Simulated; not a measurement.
# Collinear magnetic orders of MnTlF3, part 2 of 2

Wanted: the moments of MnTlF3 and the energy of each order that was tried.

Plane-wave spin-polarised DFT; first run at PBEsol with U = 4 eV on Mn d; each input names its own settings.

So far, largest site moment (μB): step 2 (order 1, typed as ferro +) 4.23; step 3 (order 2, typed as antiferro q=(1/2,1/2,1/2) +−) 4.21; step 4 (order 3, typed as antiferro q=(0,1/2,1/2) +−) 4.22.

## Step 5: Order 4, typed as antiferro q=(0,0,1/2) +−

Level of this step: PBEsol with U = 4 eV on Mn d; plane-wave spin-polarised DFT, collinear, PAW, self-consistent single point; PAW set soft_1.

The density is converged from the given moments; the state reached depends on that start.

To compare like with like, the orbital state of the lowest run so far is carried over.

This order needs a doubled cell of 10 atoms.

This run holds the same structure in another cell (b 8.472 → 4.236 Å, c 5.988 → 8.467 Å, α 45.0 → 90.0°).

Input file input.yaml:

```yaml
crystal:
  lattice:
    - [2.9952884979, -2.9950937515, 0.0]
    - [2.9952884979, 2.9950937515, 0.0]
    - [-0.0037163052, 0.0, 8.4673750636]
  atoms:
    - { symbol: Mn, position: [0.4977693, 0.4977693, 0.244044735], spin: 4.5 }
    - { symbol: Mn, position: [0.4977693, 0.4977693, 0.744044735], spin: -4.5 }
    - { symbol: Tl, position: [0.99551631, 0.99551631, 0.4953384] }
    - { symbol: Tl, position: [0.99551631, 0.99551631, 0.9953384] }
    - { symbol: F, position: [0.99807634, 0.49752358, 0.243210195] }
    - { symbol: F, position: [0.99807634, 0.49752358, 0.743210195] }
    - { symbol: F, position: [0.50078372, 0.50078372, 0.49383693] }
    - { symbol: F, position: [0.50078372, 0.50078372, 0.99383693] }
    - { symbol: F, position: [0.49752358, 0.99807634, 0.243210195] }
    - { symbol: F, position: [0.49752358, 0.99807634, 0.743210195] }
magnetization:
  spin_polarized: true
kpoints:
  mp_grid: { grid: [6, 6, 3] }
hamiltonian:
  xc: pbesol
  hubbard:
    occupation_matrices:
      a0_more:
        matrix:
          - [0.9933, 0.0, 0.0, 0.0, 0.0]
          - [0.0, 0.998, 0.0, 0.0, 0.0]
          - [0.0, 0.0, 0.998, 0.0, 0.0]
          - [0.0, 0.0, 0.0, 0.998, 0.0]
          - [0.0, 0.0, 0.0, 0.0, 0.9933]
      a0_less:
        matrix:
          - [0.075, 0.0, 0.0, 0.0, 0.0]
          - [0.0, 0.0244, 0.0, 0.0, 0.0]
          - [0.0, 0.0, 0.0244, 0.0, 0.0]
          - [0.0, 0.0, 0.0, 0.0244, 0.0]
          - [0.0, 0.0, 0.0, 0.0, 0.0749]
    sites:
      - { site: 0, l: d, u_eff: 4.0, starting_ns: [{ spin: up, occupation_matrix: a0_more }, { spin: down, occupation_matrix: a0_less }] }
      - { site: 1, l: d, u_eff: 4.0, starting_ns: [{ spin: up, occupation_matrix: a0_less }, { spin: down, occupation_matrix: a0_more }] }
    projectors: ortho-atomic
  pseudopotentials: { kind: paw, paw: { folder: soft_1 }, xc_functional: pbe }
scf:
  occupations: { method: fermi_dirac, width: 0.05 }
  lower_state_search: "off"
checkpoint:
  write: ground.run
  compress: false
  write_wavefunctions: false
  write_every: 100000
```

Started as:

```sh
> dft run input.yaml --threads 4 --pin off --max-ram 8192MiB --backend cpu --events-out ev --progress --plain --runs-dir out
```

Numbers of over 12 decimals in the logs are rounded to 6 here.

The program printed:

```text
[...]
Crystal: 10 atoms, lattice volume = 151.925 Å³
Basis set: ecut = 420 eV, 2965 PW (Γ)
Bands: 65, of which v1, the nominal top of the filled ones, is band 49 counted from 1 (48 counted from 0)
Symmetry: 2 space group operations
[...]
k-points: 34 of 108 (time reversal used)
[...]
Starting moments: Σ|m| = 9 μB on 2 of 10 sites
[...]
Free energy (F): -35138.189174 eV
[...]
Internal energy: -35138.189174 eV  (E = F + TS)
E sigma→0 (E₀):  -35138.189174 eV
Fermi energy:    8.290365 eV
[...]
--- Specified on-site occupations, and those of the state reported ---
  electrons in the specified blocks: 10.4074 specified, 10.3939 found
[...]
Occupation matrices written to <dir>
[key lines of the parts left out:]
SCF converged after 14 iterations
Magnetization: 0.0000 μB (49.0000 up, 49.0000 down)
```

Elapsed: 11 s, on 4 threads of AMD EPYC 9R14 (Zen 4), shared host; peak memory 0.85 GiB; 39 s of CPU time.

The run ends antiferromagnetic, with moments up to 4.23 μB, 1.64 meV an atom below the first run in free energy.

## Step 6: Order 5, typed as ferro +

The same order again, its shells started from the orbital state of the lowest run.

Input file input.yaml:

```yaml
crystal:
  lattice:
    - [2.9952884979, -2.9950937515, 0.0]
    - [2.9952884979, 2.9950937515, 0.0]
    - [-0.0018581526, 0.0, 4.2336875318]
  atoms:
    - { symbol: Mn, position: [0.4977693, 0.4977693, 0.48808947], spin: 4.5 }
    - { symbol: Tl, position: [0.99551631, 0.99551631, 0.9906768] }
    - { symbol: F, position: [0.99807634, 0.49752358, 0.48642039] }
    - { symbol: F, position: [0.50078372, 0.50078372, 0.98767386] }
    - { symbol: F, position: [0.49752358, 0.99807634, 0.48642039] }
magnetization:
  spin_polarized: true
kpoints:
  mp_grid: { grid: [6, 6, 6] }
hamiltonian:
  xc: pbesol
  hubbard:
    occupation_matrices:
      a0_more:
        matrix:
          - [0.9933, 0.0, 0.0, 0.0, 0.0]
          - [0.0, 0.998, 0.0, 0.0, 0.0]
          - [0.0, 0.0, 0.998, 0.0, 0.0]
          - [0.0, 0.0, 0.0, 0.998, 0.0]
          - [0.0, 0.0, 0.0, 0.0, 0.9933]
      a0_less:
        matrix:
          - [0.075, 0.0, 0.0, 0.0, 0.0]
          - [0.0, 0.0244, 0.0, 0.0, 0.0]
          - [0.0, 0.0, 0.0244, 0.0, 0.0]
          - [0.0, 0.0, 0.0, 0.0244, 0.0]
          - [0.0, 0.0, 0.0, 0.0, 0.0749]
    sites:
      - { site: 0, l: d, u_eff: 4.0, starting_ns: [{ spin: up, occupation_matrix: a0_more }, { spin: down, occupation_matrix: a0_less }] }
    projectors: ortho-atomic
  pseudopotentials: { kind: paw, paw: { folder: soft_1 }, xc_functional: pbe }
scf:
  occupations: { method: fermi_dirac, width: 0.05 }
  lower_state_search: "off"
checkpoint:
  write: ground.run
  compress: false
  write_wavefunctions: false
  write_every: 100000
```

The program printed:

```text
[...]
Crystal: 5 atoms, lattice volume = 75.962 Å³
Basis set: ecut = 420 eV, 1503 PW (Γ)
Bands: 33, of which v1, the nominal top of the filled ones, is band 25 counted from 1 (24 counted from 0)
Symmetry: 2 space group operations
[...]
k-points: 68 of 216 (time reversal used)
[...]
Starting moments: Σ|m| = 4.5 μB on 1 of 5 sites
[...]
Free energy (F): -17569.086399 eV
[...]
Internal energy: -17569.086399 eV  (E = F + TS)
E sigma→0 (E₀):  -17569.086399 eV
Fermi energy:    8.312391 eV
[...]
--- Specified on-site occupations, and those of the state reported ---
  electrons in the specified blocks: 5.2037 specified, 5.1931 found
[...]
Occupation matrices written to <dir>
[key lines of the parts left out:]
SCF converged after 12 iterations
Magnetization: 5.0000 μB (27.0000 up, 22.0000 down)
```

Elapsed: 7.6 s, on 4 threads; peak memory 0.59 GiB; 27 s of CPU time.

The run ends ferromagnetic, with moments up to 4.23 μB.

It ends on the same state as the earlier run of this order.

## Step 7: Ranking

Lowest of the starts tried; no proof of the ground state. Ranking, by row:

```tsv
typed order	final state	order kept	energy over the lowest (meV an atom)	energy (meV a magnetic atom)	largest moment (μB)	net moment (μB a cell)	atoms
antiferro q=(1/2,1/2,1/2) +-	antiferromagnetic	yes	0	0	4.214	0	10
antiferro q=(0,1/2,1/2) +-	antiferromagnetic	yes	1.216	6.078	4.22	0	10
antiferro q=(0,0,1/2) +-	antiferromagnetic	yes	2.601	13.01	4.226	0	10
ferro +	ferromagnetic	yes	4.239	21.19	4.233	5	5
```

## Step 8: Against a Heisenberg model

Couplings from a run on the lowest state (constrained moments), the nearest shells, then any above a tenth of the largest J:

```tsv
pair	distance (Å)	mean J (meV)	range within the shell (meV)
Mn–Mn	4.23	-1.92	0.29
Mn–Mn	5.99	-0.0418	0
Mn–Mn	7.33	-0.00545	0
Mn–Mn	8.47	0.00257	0
Mn–Mn	9.47	-6.9e-4	0
```

With E = −Σ J e·e over ordered pairs, summed pair by pair out to 10.38 Å, the orders cost (meV a magnetic atom):

```tsv
typed order	self-consistent	from the couplings
antiferro q=(1/2,1/2,1/2) +-	0.0	0.0
antiferro q=(0,1/2,1/2) +-	6.1	7.5
antiferro q=(0,0,1/2) +-	13.0	15.5
ferro +	21.2	23.2
```

## Step 9: Summary of results

```yaml
lowest_state_found: antiferromagnetic (typed antiferro q=(1/2,1/2,1/2) +−)
largest_site_moment_in_that_state: 4.21 μB
net_moment_a_cell_in_that_state: 0 μB
next_state: antiferromagnetic, 6.08 meV a magnetic atom higher
```

What this shows: Of the runs that finished, the antiferromagnetic state from the start «antiferro q=(1/2,1/2,1/2) +−» lies lowest, with moments up to 4.21 μB, 6.1 meV a magnetic atom below the next, another antiferromagnetic state. The moments on Mn change by no more than 1 % between the orders, so they keep their size. The couplings rank the orders as the self-consistent runs do; the largest miss is 2.51 meV, on an order at 13.0 meV.

Caveats: Only 4 distinct collinear end states were compared; further patterns, canted and longer-period orders are not in the ranking. The cell is a computed entry of a database, at its computed volume; whether it is the phase that this substance takes at low temperature was not checked, so the results belong to this structure alone. The program's own search for lower states was off in the run that this rests on.

[Logs and program files are shortened in this print: banners, set-up blocks, solver, clock and traceback lines can be left out without a mark of their own.]

[Logs are printed without paths, hosts, clocks, repeated set-up lines and the standing remarks that a program may print on its own settings, such as how far it seeks lower states.]

[Hosts, paths, dates, database ids (printed as entryN), source tags and the programs' standing remarks are cut or masked in the printed files.]

[Where a cell is said to come from a database of computed structures, the database is the Materials Project.]
